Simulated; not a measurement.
# Second-order optical response of MoSeS (model structure)

How strongly does MoSeS (model structure) double the frequency of light? The cell was made here by substitution or stacking, whether or not such a phase is known.

Method: DFT, PBE, plane-wave PAW, default files, scalar-relativistic, independent-particle optical response without local fields.

Most raw output is cut from this account.

## 1. Set-up

The cell holds 3 atoms: 1 Mo, 1 Se and 1 S. Its edges and angles: a = 3.277 Å, b = 3.277 Å, c = 30.191 Å, α = 90.0°, β = 90.0°, γ = 60.0°. The S of the upper face replaced by Se in a single layer of MoS2. Vacuum lies along c. The height across the vacuum is the one that the program set for its solve, not the one typed.

## 2. Relaxation

Spectra hang on bond lengths, so the cell is first brought to its minimum.

This step: DFT, PBE, plane-wave PAW, default files, scalar-relativistic, relaxation.

Contents of input.yaml:

```yaml
crystal:
  lattice:
    - [3.2771978, 0.0, 0.0]
    - [1.6385989, 2.83813655, 0.0]
    - [0.0, 0.0, 19.08115]
  atoms:
    - { symbol: Mo, position: [0.66666667, 0.66666667, 0.50016713] }
    - { symbol: Se, position: [0.0, 0.0, 0.58373247] }
    - { symbol: S, position: [0.0, 0.0, 0.41626753] }
  periodic: [true, true, false]
kpoints:
  mp_grid: { grid: [9, 9, 1] }
scf:
  occupations: { method: fermi_dirac, width: 0.05 }
hamiltonian:
  xc: pbe
  pseudopotentials: { kind: paw }
output:
  forces: true
  stress: true
relax:
  f_tol: 0.02
  max_steps: 50
  cell: {}
```

On the command line:

```bash
$ dft run input.yaml --threads 4 --pin off --max-ram 8192MiB --backend cpu --events-out ev --progress --plain --runs-dir out
```

It took 13 s on 4 threads of Arm Neoverse V2, shared host; peak memory 0.56 GiB.

With the open boundary the program solves in a cell lengthened to 30.2 Å along the normal; volumes below are of that cell.

The steps of the relaxation:

| step | energy less that of the first step (eV) | largest force component (eV/Å) | volume (Å³) |
| --- | --- | --- | --- |
| 1 | 0.0000 | 2.5276 | 280.81 |
| 2 | -0.0873 | 1.1073 | 274.59 |
| 3 | -0.1201 | 0.1293 | 277.52 |
| 4 | -0.1207 | 0.0573 | 276.06 |
| 5 | -0.1208 | 0.0235 | 276.30 |
| 6 | -0.1208 | 0.0001 | 276.37 |
| 7* | -0.1207 | 0.0001 | 276.37 |

Relaxation steps marked * repeat the geometry before them on a plane-wave basis chosen anew for their cell, so energy and pressure can jump there.

Forces are held to the 6 operations that the run works with; a distortion that breaks them can't arise in this run.

| cell as run | before | after | change |
| --- | --- | --- | --- |
| a (Å) | 3.277 | 3.251 | -0.8 % |
| b (Å) | 3.277 | 3.251 | -0.8 % |

The atoms that moved most (Å, along periodic axes as changes of fractional coordinates times the final cell, across vacuum about the mean position):

| atom | dx | dy | dz | length |
| --- | --- | --- | --- | --- |
| Mo1 | 0.000 | 0.000 | -0.061 | 0.061 |
| Se2 | 0.000 | 0.000 | 0.049 | 0.049 |
| S3 | 0.000 | 0.000 | 0.012 | 0.012 |

Final coordinates:

```xyz
3
Lattice="3.2512 0.0000 0.0000 1.6256 2.8156 0.0000 0.0000 0.0000 30.1908" Properties=species:S:1:pos:R:3
Mo    3.2512    1.8771    9.4830
Se    0.0000    0.0000   11.1870
S     0.0000    0.0000    7.9549
```

The relaxation ends with a largest force component of 1.0e-4 eV/Å.

## 3. Ground state and bands

First the ground state: is it a metal or has it a gap?

This step: DFT, PBE, plane-wave PAW, default files, scalar-relativistic, ground state.

Contents of input.yaml:

```yaml
crystal:
  lattice:
    - [3.2512154786, 0.0, 0.0]
    - [1.6256077393, 2.8156351977, 0.0]
    - [0.0, 0.0, 30.1908472798]
  atoms:
    - { symbol: Mo, position: [0.6666666667, 0.6666666667, 0.3141024218] }
    - { symbol: Se, position: [0.0, 0.0, 0.3705413678] }
    - { symbol: S, position: [0.0, 0.0, 0.2634883965] }
  periodic: [true, true, false]
kpoints:
  mp_grid: { grid: [9, 9, 1] }
  band_path:
    path:
      - [0.0, 0.0, 0.0]
      - [0.0, -0.5, 0.0]
      - [0.33333333, -0.33333333, 0.0]
      - [0.0, 0.0, 0.0]
    npoints: 20
scf:
  occupations: { method: fermi_dirac, width: 0.05 }
  n_extra_bands: 7
hamiltonian:
  xc: pbe
  pseudopotentials: { kind: paw }
output:
  forces: true
  stress: true
  populations: true
  write_bands: true
  write_density: true
  write_potential: true
  elf: true
  volumetric_format: npy
```

Run time: 7.4 s. Hardware: 4 threads; peak memory 0.65 GiB; 28 s of CPU time.

Numbers from this step:

```
free energy                  : -11329.4943 eV
Fermi energy                 : -4.852 eV
gap by band count            : 1.555 eV
electrons                    : 36
symmetry operations          : 6
gap on the path              : 1.555 eV
least direct gap on the path : 1.567 eV
```

There is a gap, 1.55 eV on the path.

## 4. Spectrum

The spectrum is a sum over vertical transitions between filled and empty bands at the fixed density, so many empty bands are needed.

This step: DFT, PBE, plane-wave PAW, default files, scalar-relativistic, independent-particle optical response without local fields.

input.yaml, the sections that differ from step 3:

```yaml
kpoints:
  mp_grid: { grid: [9, 9, 1] }
scf:
  occupations: { method: fixed }
output:
  optics:
    e_range: [0, 20]
    de: 0.05
    sigma: 0.15
    nscf_kmesh: { grid: [18, 18, 1] }
    bands: { spectra_wanted_up_to: 20 }
# crystal, hamiltonian: as in step 3
```

Wall time 86 s (4 threads); peak memory 1.5 GiB; 5.6 min of CPU time.

This step gave:

* static polarisability along x: 7.976 Å
* onset (0.5 % absorbance, or the direct gap if higher): 1.567 eV
* strongest absorbance peak: 2.922 eV
* peak absorbance: 23.52 %
* least direct gap on the mesh: 1.567 eV
* bands summed: 99
* spectra valid up to: 27.51 eV
* program's estimate of the k-sum error in Im epsilon: 0.04 %
* electrons in the f-sum: 22.11

The absorbance of the free sheet, E ∥ x or y has structure finer than the step of the table below, so its rows give means over 0.5 eV, whole bins alone (the curve runs from 0 to 20 eV). Peaks (eV: height): 2.90: 23.4, 3.55: 18.1, 4.85: 16.8, 5.85: 15.2, 10.10: 16.5.

Absorbance of the free sheet, E ∥ x or y against photon energy; means over each step:

photon energy (eV), absorbance of the free sheet, E ∥ x or y (%) and a bar:
```
      1.0        0.0 
      1.5        1.7 ###
      2.0        5.8 #########
      2.5       16.2 #########################
      3.0       19.4 ##############################
      3.5       16.6 ##########################
      4.0       17.0 ##########################
      4.5       14.1 ######################
      5.0       14.9 #######################
      5.5       13.9 ######################
      6.0       14.6 #######################
      6.5       10.2 ################
      7.0        7.6 ############
      7.5        6.2 ##########
      8.0        4.9 ########
      8.5        7.6 ############
      9.0        8.6 #############
      9.5       10.7 #################
     10.0       15.5 ########################
     10.5       15.4 ########################
     11.0       14.2 ######################
     11.5       12.4 ###################
     12.0       10.6 ################
     12.5       10.6 ################
     13.0       10.4 ################
     13.5        8.3 #############
     14.0        8.5 #############
     14.5        7.6 ############
     15.0        7.5 ############
     15.5        6.0 #########
     16.0        5.4 ########
     16.5        4.8 #######
     17.0        4.2 ######
     17.5        3.8 ######
     18.0        2.9 ####
     18.5        2.5 ####
     19.0        2.4 ####
     19.5        2.2 ###
```

## 5. Second-order susceptibility

Perturbation theory gives the static χ(2) as a third derivative of the energy, with local fields and without empty bands; it vanishes with a centre of inversion.

This step: DFT, PBE, plane-wave PAW, default files, scalar-relativistic, static second-order response by perturbation theory.

input.yaml: that of step 4 with these lines changed.

```diff
@@ -17,8 +17,3 @@
   pseudopotentials: { kind: paw }
-output:
-  optics:
-    e_range: [0, 20]
-    de: 0.05
-    sigma: 0.15
-    nscf_kmesh: { grid: [18, 18, 1] }
-    bands: { spectra_wanted_up_to: 20 }
+dielectric:
+  raman: true
```

Wall time 12 min (4 threads); peak memory 2.8 GiB; 45 min of CPU time.

Read-outs, printed or worked out from the files:

| Quantity | Value |
| --- | --- |
| largest chi(2) component at low energy | 16.11 nm pm/V |

Static second-order susceptibility; symmetry ties some of these components together, cell value times cell height. Chi2, by row:

| component | χ(2) (nm·pm/V) |
| --- | --- |
| xxy | 16.11 |
| xxz | -2.35 |
| yyy | -16.11 |
| yyz | -2.35 |
| zzz | -0.1 |

## 6. Outcome

| Item | Value |
| --- | --- |
| gap on the path | 1.55 eV |
| least direct gap on the path | 1.57 eV |
| static polarisability along x | 7.98 Å |
| onset (0.5 % absorbance, or the direct gap if higher) | 1.57 eV |
| strongest absorbance peak | 2.92 eV |
| peak absorbance | 23.5 % |
| largest chi(2) component at low energy (second-order susceptibility) | 16.1 nm pm/V |

The largest component at low energy is 16.1 nm pm/V. In the base spectrum excitons and phonon-assisted transitions are missing, and so are local fields; PBE gaps are as a rule too small, which pulls the onset down and the polarisability up. In the base run ε includes the program's bounded estimate of what the bands above those summed add. In the base run the cell is 30.2 Å high, and the in-plane polarisability is (ε − 1) times that height over 4π; a run in another cell uses its own height.

[Logs are printed without paths, hosts, clocks, repeated set-up lines and the standing remarks that a program may print on its own settings, such as how far it seeks lower states.]

[Hosts, paths, dates, database ids (printed as entryN), source tags and the programs' standing remarks are cut or masked in the printed files.]
